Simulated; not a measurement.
# NbC (Niobocarbide, Fm-3m): free strain along [111] against strain, fitted and tested on a withheld row

System: NbC (Niobocarbide, Fm-3m), 1 C and 1 Nb in the cell. From the study “NbC (Niobocarbide, Fm-3m) under biaxial strain in the (111) plane”.

Method: DFT PBEsol, scalar-relativistic, plane waves, PAW; PAW set soft_1. Settings shared by all rows: cutoff 420 eV, 16×16×16 k-mesh. The runs are without spin polarisation, although the cell has an odd electron count. The PAW files were made for PBE; the program adapts parts of them to the functional of the run, but their partial waves stay those of PBE, an approximation that was not tested in this session. Only the zone centre was solved, so an instability at another wavevector cannot show here.

Stress is positive in compression; energies are extrapolated to zero smearing, and E0 is that at rest; the edges not held and the atoms are relaxed in each cell; all runs use 16×16×16 k points and Methfessel-Paxton smearing of 0.2 eV.

Computed values, one withheld:

```tsv
strain (%)	free strain along [111] (%)
-4	2.996
-3	2.211
-2	1.462
-1	0.727
0	0.000
1	-0.716
2	?
3	-2.115
4	-2.799
```

Fit the rows given and predict the free strain along [111] at strain = 2 %.

**Law.** A free edge answers a strain in proportion at first, so a cubic holds the ratio and its change. In symbols, y = c0 + c1 x + c2 x² + c3 x³, both in %, with free strain along [111] in %.

**Fit.** Least squares on 8 rows gives c0 = -0.0019498, c1 = -0.71837, c2 = 0.0061064 and c3 = -3.6352e-4.

```tsv
strain (%)	computed	fit	computed − fit
-4	2.996	2.9925	0.0035
-3	2.211	2.2179	-0.0069
-2	1.462	1.4621	-0.0001
-1	0.727	0.7229	0.0041
0	0.000	-0.0019	0.0019
1	-0.716	-0.7146	-0.0014
3	-2.115	-2.1119	-0.0031
4	-2.799	-2.8010	0.0020
```

At zero strain the ratio is −c1 = 0.718, the biaxial relaxation ratio of this plane.

**Prediction.** At strain = 2 % the law predicts -1.4172 %. The computed value is -1.422 %, 0.0048 below the prediction (0.3 % of it). The row lies between fitted rows, so this is an interpolation. The miss is 1.4 times the rms residual of the fit, 0.0035.

Wall times in the study that this comes from, which may hold more runs than are used here (PBEsol, NbC, 2 atoms, k-mesh 16×16×16, cutoff 420 eV), all on 4 threads of Arm Neoverse V2, shared host:

| run | runs | wall time |
| --- | --- | --- |
| cell relaxation | 10 | 2.4 to 14 s each |
| DFPT phonons | 9 | 7.5 to 23 s each |

[Logs are printed without paths, hosts, clocks, repeated set-up lines and the standing remarks that a program may print on its own settings, such as how far it seeks lower states.]

[Hosts, paths, dates, database ids (printed as entryN), source tags and the programs' standing remarks are cut or masked in the printed files.]
